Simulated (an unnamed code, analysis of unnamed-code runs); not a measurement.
# Ba2ZnF6 (I4/mmm), nudged elastic band: V_F hop (2.8 Å) (q = +1), part 3 of 4

How high is the barrier when F changes place in Ba2ZnF6 (I4/mmm)? The case: V_F hop (2.8 Å), charge +1, in a cell of 36 host atoms with 1 F taken out.

unnamed code; plane-wave PAW DFT, LDA; nudged elastic band between two relaxed defect structures at fixed charge in a uniform background.

So far: The starting structure; Relaxation of the start point, charge +1; Relaxation of the end point, charge +1.

### 4. Nudged elastic band, charge +1

5 movable images are laid between the ends on a pair-potential path, which keeps atoms from colliding in the first guess. Each image feels the true force across the path and a spring force along it. The highest image is set to climb to the top of the path.

This step: plane-wave PAW DFT, LDA; nudged elastic band between two relaxed defect structures at fixed charge in a uniform background.

qp1.neb/input.yaml

```yaml
crystal:
  lattice:
    - [0.0, -8.0738853, 0.0]
    - [8.0738853, 0.0, 0.0]
    - [-2.01847133, 2.01847133, 7.75712553]
  atoms:
    - { symbol: Ba, position: [0.42042633, 0.41344529, 0.70226542] }
    - { symbol: Ba, position: [0.07738892, 0.07392692, 0.29194321] }
    - { symbol: Zn, position: [0.25194031, 0.25226963, 0.00564054] }
    - { symbol: F, position: [0.31556881, 0.31658828, 0.25054644] }
    - { symbol: F, position: [0.19040977, 0.18597205, 0.75841393] }
    - { symbol: F, position: [0.29034834, 0.00149064, 0.00865271] }
    - { symbol: F, position: [0.12695641, 0.36944828, 0.49700093] }
    - { symbol: F, position: [0.37092692, 0.11883202, 0.49634614] }
    - { symbol: F, position: [-0.0008538, 0.21025014, -0.00065725] }
    - { symbol: Ba, position: [0.41777107, 0.93122688, 0.70653071] }
    - { symbol: Ba, position: [0.0806043, 0.57497586, 0.31222865] }
    - { symbol: Zn, position: [0.24923629, 0.74752231, -0.00542323] }
    - { symbol: F, position: [0.31911624, 0.80245773, 0.23700878] }
    - { symbol: F, position: [0.1822833, 0.6902185, 0.75255957] }
    - { symbol: F, position: [0.20610285, 0.50024497, -0.00072348] }
    - { symbol: F, position: [0.12555507, 0.87508693, 0.49377267] }
    - { symbol: F, position: [0.38616751, 0.62872601, 0.51882018] }
    - { symbol: F, position: [-0.01761542, 0.78621249, -0.01890739] }
    - { symbol: Ba, position: [0.93538155, 0.41553684, 0.70196664] }
    - { symbol: Ba, position: [0.57599588, 0.07588901, 0.3104565] }
    - { symbol: Zn, position: [0.74864344, 0.25086648, -0.00465616] }
    - { symbol: F, position: [0.8111127, 0.32307877, 0.23764847] }
    - { symbol: F, position: [0.68795252, 0.18175981, 0.7528829] }
    - { symbol: F, position: [0.70952932, -0.01187038, -0.01017954] }
    - { symbol: F, position: [0.629212, 0.37996455, 0.51453435] }
    - { symbol: F, position: [0.87835963, 0.12426951, 0.49092406] }
    - { symbol: F, position: [0.50084544, 0.29288475, 0.00062581] }
    - { symbol: Ba, position: [0.93265613, 0.93243966, 0.69752469] }
    - { symbol: Ba, position: [0.5753489, 0.57318326, 0.30855637] }
    - { symbol: Zn, position: [0.75210612, 0.75341114, 0.01366542] }
    - { symbol: F, position: [0.8052859, 0.80039845, 0.25561954] }
    - { symbol: F, position: [0.77243565, 0.50518044, -0.03972676] }
    - { symbol: F, position: [0.62754165, 0.87164309, 0.51656403] }
    - { symbol: F, position: [0.87155445, 0.62528652, 0.51681415] }
    - { symbol: F, position: [0.5024465, 0.71105697, -0.04039859] }
total_charge: 1
basis:
  ecutwfc: 420
  xc_grid: 2
hamiltonian:
  xc: lda
kpoints:
  mp_grid: { grid: [1, 1, 1], shift: [0.25, 0.25, 0.25] }
scf:
  occupations: { method: fixed }
  max_iter: 80
output:
  forces: true
neb:
  images: 5
  f_tol: 0.05
  climbing: true
  initial_path: idpp
  max_iterations: 45
  order_check: false
  final_atoms:
    - { symbol: Ba, position: [0.41826837, 0.42635376, 0.70408967] }
    - { symbol: Ba, position: [0.07833045, 0.07715748, 0.30199826] }
[... 6 atom lines left out ...]
    - { symbol: F, position: [0.00014182, 0.19620889, 0.00259215] }
    - { symbol: Ba, position: [0.41690576, 0.92094125, 0.69174574] }
[... 7 atom lines left out ...]
    - { symbol: F, position: [0.00072082, 0.80437464, 1.724e-05] }
[... 2 atom lines left out ...]
    - { symbol: Zn, position: [0.75646205, 0.26433913, 0.00018922] }
[... 1 atom line left out ...]
    - { symbol: F, position: [0.68657029, 0.14982685, 0.76977306] }
    - { symbol: F, position: [0.6900081, -0.27663368, -0.23477394] }
[... 3 atom lines left out ...]
    - { symbol: Ba, position: [0.92668387, 0.92192968, 0.69223002] }
[... 1 atom line left out ...]
    - { symbol: Zn, position: [0.7557965, 0.73694488, -0.00103766] }
    - { symbol: F, position: [0.8015431, 0.85105427, 0.2292197] }
    - { symbol: F, position: [0.81327269, 0.50020098, -0.00235212] }
    - { symbol: F, position: [0.62547821, 0.87157745, 0.49514386] }
[... 1 atom line left out ...]
    - { symbol: F, position: [0.50678888, 0.69674272, -0.00153928] }
```

The run is started by

```bash
dft run input.yaml --threads 4 --pin off --max-ram 7536MiB --backend cpu --events-out ev --progress --plain --runs-dir out
```

Numbers of over 12 decimals in the logs are rounded to 6 here.

Output:

```text
[...]
Warning: neb: disabling space-group detection — the band's intermediate images generally break the endpoint symmetry, so the full k-mesh is solved, and no spatial operation symmetrises the density, except that a semilocal band can use its path's symmetry [...]
[...]
parallel-image band execution: 4 concurrent image workers
NEB image 0
Crystal: 35 atoms, lattice volume = 505.669 Å³
Basis set: ecut = 420 eV, 9911 PW (Γ), exchange–correlation on 108×108×120 points (8 copies of the dense FFT grid, shifted against one another)
Bands: 179, of which v1, the nominal top of the filled ones, is band 144 counted from 1 (143 counted from 0)
Symmetry: 1 space group operations
k-points: 1
[...]
SCF iter   1: F=—  HF=-77541.507524 eV  |F-HF|=—  |Δ(HF+E_count)|=         —  Δρ=1.11e-2  dr2=5.51e-1  ethr=1.77e-3  ⟨swp⟩=5.0  Hψ=604  notcnv=0  defer=33
[...]
SCF iter  10: F=-77541.341085 eV  HF=-77541.341085 eV  |F-HF|=1.52e-8  |Δ(HF+E_count)|=   5.19e-8  Δρ=4.09e-6  dr2=8.45e-8  ethr=3.47e-11  ⟨swp⟩=4.0  Hψ=607  notcnv=0
SCF 1 converged in 10 iterations: F = -77541.341085 eV  dr2 = 8.45e-8
[...]
NSCF: frozen V_eff on 1 k-points
NEB image 6
SCF iter   1: F=—  HF=-77541.309439 eV  |F-HF|=—  |Δ(HF+E_count)|=         —  Δρ=1.08e-2  dr2=5.40e-1  ethr=1.77e-3  ⟨swp⟩=4.0  Hψ=603  notcnv=0  defer=33
[...]
SCF iter  10: F=-77541.147387 eV  HF=-77541.147387 eV  |F-HF|=2.34e-8  |Δ(HF+E_count)|=   3.97e-8  Δρ=4.35e-6  dr2=8.58e-8  ethr=3.47e-11  ⟨swp⟩=4.0  Hψ=607  notcnv=0
SCF 2 converged in 10 iterations: F = -77541.147387 eV  dr2 = 8.58e-8
[...]
NEB end point (image 0): max|allowed force component| = 1.639e-3 eV/Å (the criterion of neb.relax_end_points is 1.000e-2)
NEB end point (image 6): max|allowed force component| = 6.142e-3 eV/Å (the criterion of neb.relax_end_points is 1.000e-2)
NEB image 1
SCF iter   1: F=—  HF=-77541.300752 eV  |F-HF|=—  |Δ(HF+E_count)|=         —  Δρ=1.10e-2  dr2=5.19e-1  ethr=1.77e-3  ⟨swp⟩=5.0  Hψ=604  notcnv=0  defer=33
[...]
SCF iter  10: F=-77541.145010 eV  HF=-77541.145010 eV  |F-HF|=7.60e-9  |Δ(HF+E_count)|=   2.78e-8  Δρ=3.66e-6  dr2=6.71e-8  ethr=3.47e-11  ⟨swp⟩=4.0  Hψ=607  notcnv=0
SCF 3 converged in 10 iterations: F = -77541.145010 eV  dr2 = 6.71e-8
NEB image 2
SCF iter   1: F=—  HF=-77540.962841 eV  |F-HF|=—  |Δ(HF+E_count)|=         —  Δρ=1.09e-2  dr2=5.08e-1  ethr=1.77e-3  ⟨swp⟩=5.0  Hψ=604  notcnv=0  defer=33
[...]
SCF iter  10: F=-77540.809207 eV  HF=-77540.809207 eV  |F-HF|=1.40e-9  |Δ(HF+E_count)|=   4.31e-8  Δρ=3.26e-6  dr2=5.43e-8  ethr=3.47e-11  ⟨swp⟩=4.0  Hψ=606  notcnv=0
SCF 4 converged in 10 iterations: F = -77540.809207 eV  dr2 = 5.43e-8
NEB image 3
SCF iter   1: F=—  HF=-77540.773575 eV  |F-HF|=—  |Δ(HF+E_count)|=         —  Δρ=1.09e-2  dr2=5.11e-1  ethr=1.77e-3  ⟨swp⟩=5.0  Hψ=604  notcnv=0  defer=33
[...]
SCF iter  10: F=-77540.617730 eV  HF=-77540.617730 eV  |F-HF|=3.30e-9  |Δ(HF+E_count)|=   7.97e-8  Δρ=3.09e-6  dr2=4.47e-8  ethr=3.47e-11  ⟨swp⟩=4.0  Hψ=607  notcnv=0
SCF 5 converged in 10 iterations: F = -77540.617730 eV  dr2 = 4.47e-8
NEB image 4
SCF iter   1: F=—  HF=-77540.862781 eV  |F-HF|=—  |Δ(HF+E_count)|=         —  Δρ=1.08e-2  dr2=5.17e-1  ethr=1.77e-3  ⟨swp⟩=5.0  Hψ=604  notcnv=0  defer=33
[...]
SCF iter  10: F=-77540.705628 eV  HF=-77540.705628 eV  |F-HF|=2.39e-9  |Δ(HF+E_count)|=   6.88e-8  Δρ=3.58e-6  dr2=5.92e-8  ethr=3.47e-11  ⟨swp⟩=4.0  Hψ=607  notcnv=0
SCF 6 converged in 10 iterations: F = -77540.705628 eV  dr2 = 5.92e-8
NEB image 5
SCF iter   1: F=—  HF=-77541.141306 eV  |F-HF|=—  |Δ(HF+E_count)|=         —  Δρ=1.08e-2  dr2=5.26e-1  ethr=1.77e-3  ⟨swp⟩=4.0  Hψ=602  notcnv=0  defer=33
[...]
SCF iter  10: F=-77540.983298 eV  HF=-77540.983298 eV  |F-HF|=1.83e-8  |Δ(HF+E_count)|=   3.85e-8  Δρ=4.14e-6  dr2=7.75e-8  ethr=3.47e-11  ⟨swp⟩=4.0  Hψ=606  notcnv=0
SCF 7 converged in 10 iterations: F = -77540.983298 eV  dr2 = 7.75e-8
NEB iter   1: max|band force component| = 1.523e0 eV/Å  barrier→ = 0.7234 eV  barrier← = 0.5297 eV  Δτ_max = 0.1977 Å  (70 SCF iters)
NEB image 1
[...]
iter 1 solved again at ethr=1.12e-4 eV; its pass at ethr=3.10e-3 eV (dr2=3.24e-1 eV) is discarded
[...]
SCF iter   9: F=-77541.226956 eV  HF=-77541.226956 eV  |F-HF|=2.69e-9  |Δ(HF+E_count)|=   7.05e-8  Δρ=2.36e-6  dr2=3.05e-8  ethr=3.47e-11  ⟨swp⟩=4.0  Hψ=614  notcnv=0
SCF 8 converged in 9 iterations: F = -77541.226956 eV  dr2 = 3.05e-8
NEB image 2
[...]
SCF iter   9: F=-77541.020496 eV  HF=-77541.020496 eV  |F-HF|=4.86e-9  |Δ(HF+E_count)|=   7.42e-8  Δρ=3.01e-6  dr2=5.00e-8  ethr=3.47e-11  ⟨swp⟩=4.0  Hψ=615  notcnv=0
SCF 9 converged in 9 iterations: F = -77541.020496 eV  dr2 = 5.00e-8
NEB image 3
[...]
SCF iter   9: F=-77540.861599 eV  HF=-77540.861599 eV  |F-HF|=6.98e-9  |Δ(HF+E_count)|=   7.77e-8  Δρ=3.20e-6  dr2=5.88e-8  ethr=3.47e-11  ⟨swp⟩=4.0  Hψ=615  notcnv=0
SCF 10 converged in 9 iterations: F = -77540.861599 eV  dr2 = 5.88e-8
NEB image 4
[...]
SCF iter   9: F=-77540.878415 eV  HF=-77540.878415 eV  |F-HF|=1.69e-9  |Δ(HF+E_count)|=   5.02e-8  Δρ=2.88e-6  dr2=5.24e-8  ethr=3.47e-11  ⟨swp⟩=4.0  Hψ=615  notcnv=0
SCF 11 converged in 9 iterations: F = -77540.878415 eV  dr2 = 5.24e-8
NEB image 5
[...]
SCF iter   9: F=-77541.037322 eV  HF=-77541.037322 eV  |F-HF|=5.97e-10  |Δ(HF+E_count)|=   2.70e-8  Δρ=1.94e-6  dr2=2.50e-8  ethr=3.47e-11  ⟨swp⟩=4.0  Hψ=611  notcnv=0
SCF 12 converged in 9 iterations: F = -77541.037322 eV  dr2 = 2.50e-8
NEB iter   2: max|band force component| = 8.965e-1 eV/Å  barrier→ = 0.4795 eV  barrier← = 0.2858 eV  Δτ_max = 0.1271 Å  (45 SCF iters)
NEB image 1
[...]
SCF iter   9: F=-77541.289532 eV  HF=-77541.289532 eV  |F-HF|=1.62e-9  |Δ(HF+E_count)|=   8.42e-8  Δρ=1.47e-6  dr2=1.26e-8  ethr=3.47e-11  ⟨swp⟩=4.0  Hψ=615  notcnv=0
SCF 13 converged in 9 iterations: F = -77541.289532 eV  dr2 = 1.26e-8
NEB image 2
[...]
SCF iter   9: F=-77541.169431 eV  HF=-77541.169431 eV  |F-HF|=5.28e-9  |Δ(HF+E_count)|=   1.15e-7  Δρ=2.75e-6  dr2=3.90e-8  ethr=3.47e-11  ⟨swp⟩=4.0  Hψ=614  notcnv=0
SCF 14 converged in 9 iterations: F = -77541.169431 eV  dr2 = 3.90e-8
NEB image 3
[...]
SCF iter   9: F=-77541.032476 eV  HF=-77541.032476 eV  |F-HF|=6.65e-9  |Δ(HF+E_count)|=   9.91e-8  Δρ=3.00e-6  dr2=4.53e-8  ethr=3.47e-11  ⟨swp⟩=4.0  Hψ=615  notcnv=0
SCF 15 converged in 9 iterations: F = -77541.032476 eV  dr2 = 4.53e-8
NEB image 4
[...]
SCF iter   9: F=-77541.002529 eV  HF=-77541.002529 eV  |F-HF|=2.62e-9  |Δ(HF+E_count)|=   4.91e-8  Δρ=2.39e-6  dr2=2.92e-8  ethr=3.47e-11  ⟨swp⟩=4.0  Hψ=614  notcnv=0
SCF 16 converged in 9 iterations: F = -77541.002529 eV  dr2 = 2.92e-8
NEB image 5
[...]
SCF iter   9: F=-77541.087195 eV  HF=-77541.087195 eV  |F-HF|=4.07e-10  |Δ(HF+E_count)|=   2.18e-8  Δρ=1.34e-6  dr2=9.29e-9  ethr=3.47e-11  ⟨swp⟩=4.0  Hψ=511  notcnv=0
SCF 17 converged in 9 iterations: F = -77541.087195 eV  dr2 = 9.29e-9
NEB iter   3: max|band force component| = 2.645e-1 eV/Å  barrier→ = 0.3386 eV  barrier← = 0.1449 eV  CI = image 4  Δτ_max = 0.0883 Å  (45 SCF iters)
[...]
NEB iter   4: max|band force component| = 1.674e-1 eV/Å  barrier→ = 0.3152 eV  barrier← = 0.1215 eV  CI = image 4  Δτ_max = 0.0351 Å  (40 SCF iters)
[...]
NEB iter   5: max|band force component| = 8.753e-2 eV/Å  barrier→ = 0.3088 eV  barrier← = 0.1152 eV  CI = image 4  Δτ_max = 0.0512 Å  (36 SCF iters)
NEB image 1
[...]
SCF iter   8: F=-77541.321035 eV  HF=-77541.321035 eV  |F-HF|=1.07e-8  |Δ(HF+E_count)|=   1.94e-8  Δρ=1.86e-6  dr2=1.40e-8  ethr=3.47e-11  ⟨swp⟩=4.0  Hψ=614  notcnv=0
SCF 28 converged in 8 iterations: F = -77541.321035 eV  dr2 = 1.40e-8
NEB image 2
[...]
SCF iter   8: F=-77541.235368 eV  HF=-77541.235368 eV  |F-HF|=4.24e-8  |Δ(HF+E_count)|=   1.88e-8  Δρ=3.95e-6  dr2=4.97e-8  ethr=3.47e-11  ⟨swp⟩=4.0  Hψ=613  notcnv=0
SCF 29 converged in 8 iterations: F = -77541.235368 eV  dr2 = 4.97e-8
NEB image 3
[...]
SCF iter   7: F=-77541.101482 eV  HF=-77541.101482 eV  |F-HF|=3.73e-8  |Δ(HF+E_count)|=   3.92e-7  Δρ=4.20e-6  dr2=9.13e-8  ethr=3.47e-11  ⟨swp⟩=3.0  Hψ=651  notcnv=0
SCF 30 converged in 7 iterations: F = -77541.101482 eV  dr2 = 9.13e-8
NEB image 4
[...]
SCF iter   7: F=-77541.036826 eV  HF=-77541.036826 eV  |F-HF|=2.95e-8  |Δ(HF+E_count)|=   1.56e-7  Δρ=3.67e-6  dr2=6.87e-8  ethr=3.47e-11  ⟨swp⟩=4.0  Hψ=615  notcnv=0
SCF 31 converged in 7 iterations: F = -77541.036826 eV  dr2 = 6.87e-8
NEB image 5
[...]
SCF iter   7: F=-77541.094399 eV  HF=-77541.094399 eV  |F-HF|=5.02e-9  |Δ(HF+E_count)|=   4.92e-8  Δρ=2.41e-6  dr2=2.32e-8  ethr=3.47e-11  ⟨swp⟩=4.0  Hψ=615  notcnv=0
SCF 32 converged in 7 iterations: F = -77541.094399 eV  dr2 = 2.32e-8
NEB image 1
[...]
NEB image 2
[...]
NEB image 3
[...]
NEB image 5
[...]
NEB image 4
[...]
the band table was solved once a step of the walk had ended and its energy, with any forces and stress, was formed, with the checks that follow a solve (846 applications of the Hamiltonian). They found nothing against the state; [...]
NEB iter   6: max|band force component| = 3.619e-2 eV/Å  barrier→ = 0.3043 eV  barrier← = 0.1106 eV  CI = image 4  Δτ_max = 0.0000 Å  (37 SCF iters)
SCF converged after 7 iterations
Free energy (F): -77541.036826 eV
[...]
Internal energy: -77541.036826 eV  (E = F + TS)
E sigma→0 (E₀):  -77541.036826 eV
Fermi energy:    5.798171 eV
[...]
--- Forces (eV/Å), atoms counted from 1 ---
  atom   1  Ba     0.01129021     0.00398378     0.00994978
  atom   2  Ba     0.00596638     0.00225124    -0.00390637
  [... 7 atoms left out ...]
  atom  10  Ba    -0.00011603     0.00418977     0.00557383
  [... 7 atoms left out ...]
  atom  18  F      0.00076730    -0.00312026     0.00152005
  [... 4 atoms left out ...]
  atom  23  F     -0.00769452    -0.00178129    -0.00473666
  atom  24  F     -0.02696019     0.00361744     0.03653704
  [... 3 atoms left out ...]
  atom  28  Ba     0.01244616    -0.01183704    -0.00756789
  [... 1 atom left out ...]
  atom  30  Zn     0.01000350     0.01595284    -0.02092842
  atom  31  F      0.01747413     0.00073986     0.01166723
  atom  32  F     -0.02308691    -0.00556014     0.02070532
  atom  33  F     -0.00270723    -0.00381658     0.01658899
  [... 1 atom left out ...]
  atom  35  F      0.00265234    -0.01448890    -0.02575622
  max |Σ_I F_I| component: 2.47e-4 eV/Å
--- Band table (eV) ---
[...]
this run last wrote the band of iteration 6 to <dir>
--- NEB band (7 images, 6 band iterations, 273 SCF iterations) ---
  forward barrier  = 0.304259 eV
  backward barrier = 0.110561 eV
  climbing image's point = of an order that was not read
  energies are F+E_penalty+E_count in eV, relative to image 0
  image     s (Å)  Δ vs image 0  max|band force component| (eV/Å)
      0    0.0000      0.000000                                 —
      1    0.4815      0.020050                          3.619e-2
      2    0.9630      0.105717                          3.614e-2
      3    1.4442      0.239603                          2.929e-2
  *   4    1.9254      0.304259                          3.610e-2
      5    2.4551      0.246687                          2.189e-2
      6    2.9848      0.193699                                 —
  climbing-image geometry (image 4):
  cell:  # Å, volume = 505.6686 Å³
    - [0.0, -8.0738853, 0.0]
    - [8.0738853, 0.0, 0.0]
    - [-2.01847133, 2.01847133, 7.75712553]
  atoms:
    - { symbol: Ba, position: [0.414745, 0.422288, 0.702704] }
    - { symbol: Ba, position: [0.075535, 0.074330, 0.294672] }
    - { symbol: Zn, position: [0.252832, 0.246288, 0.001420] }
    - { symbol: F, position: [0.316099, 0.314790, 0.245557] }
    - { symbol: F, position: [0.186955, 0.188958, 0.756185] }
    - { symbol: F, position: [0.311483, -0.000218, 0.005742] }
    - { symbol: F, position: [0.125245, 0.375255, 0.492085] }
    - { symbol: F, position: [0.368551, 0.129612, 0.499169] }
    - { symbol: F, position: [-0.002402, 0.193995, -0.001950] }
    - { symbol: Ba, position: [0.410181, 0.930713, 0.692133] }
    - { symbol: Ba, position: [0.084965, 0.574795, 0.299432] }
    - { symbol: Zn, position: [0.256158, 0.748992, 0.002089] }
    - { symbol: F, position: [0.320733, 0.807418, 0.246139] }
    - { symbol: F, position: [0.188181, 0.690262, 0.757616] }
    - { symbol: F, position: [0.204705, 0.495727, -0.001305] }
    - { symbol: F, position: [0.118959, 0.870007, 0.485428] }
    - { symbol: F, position: [0.380453, 0.626652, 0.509490] }
    - { symbol: F, position: [0.005427, 0.789639, 0.011402] }
    - { symbol: Ba, position: [0.938369, 0.423438, 0.697785] }
    - { symbol: Ba, position: [0.574801, 0.083963, 0.316516] }
    - { symbol: Zn, position: [0.752836, 0.261092, -0.007532] }
    - { symbol: F, position: [0.801064, 0.280052, 0.227919] }
    - { symbol: F, position: [0.685882, 0.176789, 0.755731] }
    - { symbol: F, position: [0.697131, -0.164264, -0.172012] }
    - { symbol: F, position: [0.630113, 0.389125, 0.522740] }
    - { symbol: F, position: [0.879503, 0.131530, 0.500576] }
    - { symbol: F, position: [0.504374, 0.292291, -0.004202] }
    - { symbol: Ba, position: [0.927321, 0.926115, 0.691531] }
    - { symbol: Ba, position: [0.571092, 0.575719, 0.304343] }
    - { symbol: Zn, position: [0.756878, 0.738361, 0.011734] }
    - { symbol: F, position: [0.801137, 0.834369, 0.246894] }
    - { symbol: F, position: [0.806424, 0.500066, -0.012772] }
    - { symbol: F, position: [0.623772, 0.873868, 0.500344] }
    - { symbol: F, position: [0.873142, 0.619606, 0.494578] }
    - { symbol: F, position: [0.506995, 0.684393, -0.002681] }
```

Run time: 3.2 min. Hardware: 4 threads of Arm Neoverse V2, shared host; peak memory 2.3 GiB; 8.6 min of CPU time.

Reading the cycles: dr2 is the Hartree energy of the density residual (eV), the measure of convergence; HF is the Harris–Foulkes estimate of the energy, which meets the free energy F at convergence.

Images along the path:

| image | path (Å) | energy (eV) | F24: x, y, z (Å) |
| --- | --- | --- | --- |
| 0 | 0.000 | 0.0000 | -0.075, -5.749, -0.079 |
| 1 | 0.482 | 0.0200 | -0.154, -5.854, -0.378 |
| 2 | 0.963 | 0.1057 | -0.345, -5.923, -0.695 |
| 3 | 1.444 | 0.2396 | -0.638, -5.956, -1.023 |
| 4 | 1.925 | 0.3043 | -0.979, -5.976, -1.334 |
| 5 | 2.455 | 0.2467 | -1.383, -5.995, -1.622 |
| 6 | 2.985 | 0.1937 | -1.760, -6.045, -1.821 |

This step gave:

```yaml
free_energy: -77541.0368 eV
barrier_forward: 0.3043 eV
barrier_backward: 0.1106 eV
end_less_start: 0.1937 eV
hop_length: 2.441 Å
```

Track of the atom that was set to move:

| image | x (Å) | y (Å) | z (Å) | nearest neighbour | distance (Å) |
| --- | --- | --- | --- | --- | --- |
| 0 | -0.075 | -5.749 | -0.079 | Zn | 1.974 |
| 1 | -0.154 | -5.854 | -0.378 | Zn | 1.949 |
| 2 | -0.345 | -5.923 | -0.695 | Zn | 1.903 |
| 3 | -0.638 | -5.956 | -1.023 | Zn | 1.857 |
| 4 | -0.979 | -5.976 | -1.334 | Zn | 1.839 |
| 5 | -1.383 | -5.995 | -1.622 | Zn | 1.84 |
| 6 | -1.76 | -6.045 | -1.821 | Zn | 1.85 |

The band met its tolerance of 0.05 eV/Å after 6 iterations, with image 4 on top (the start counts as 0). F24, which moves farthest between the ends, has 2 Zn at 1.97 to 2.13 Å nearest at the start and 1 Zn at 1.84 Å at the top.

[end of part 3 of 4]

[Logs are printed without paths, hosts, clocks, repeated set-up lines and the standing remarks that a program may print on its own settings, such as how far it seeks lower states.]

[Hosts, paths, dates, database ids (printed as entryN), source tags and the programs' standing remarks are cut or masked in the printed files.]
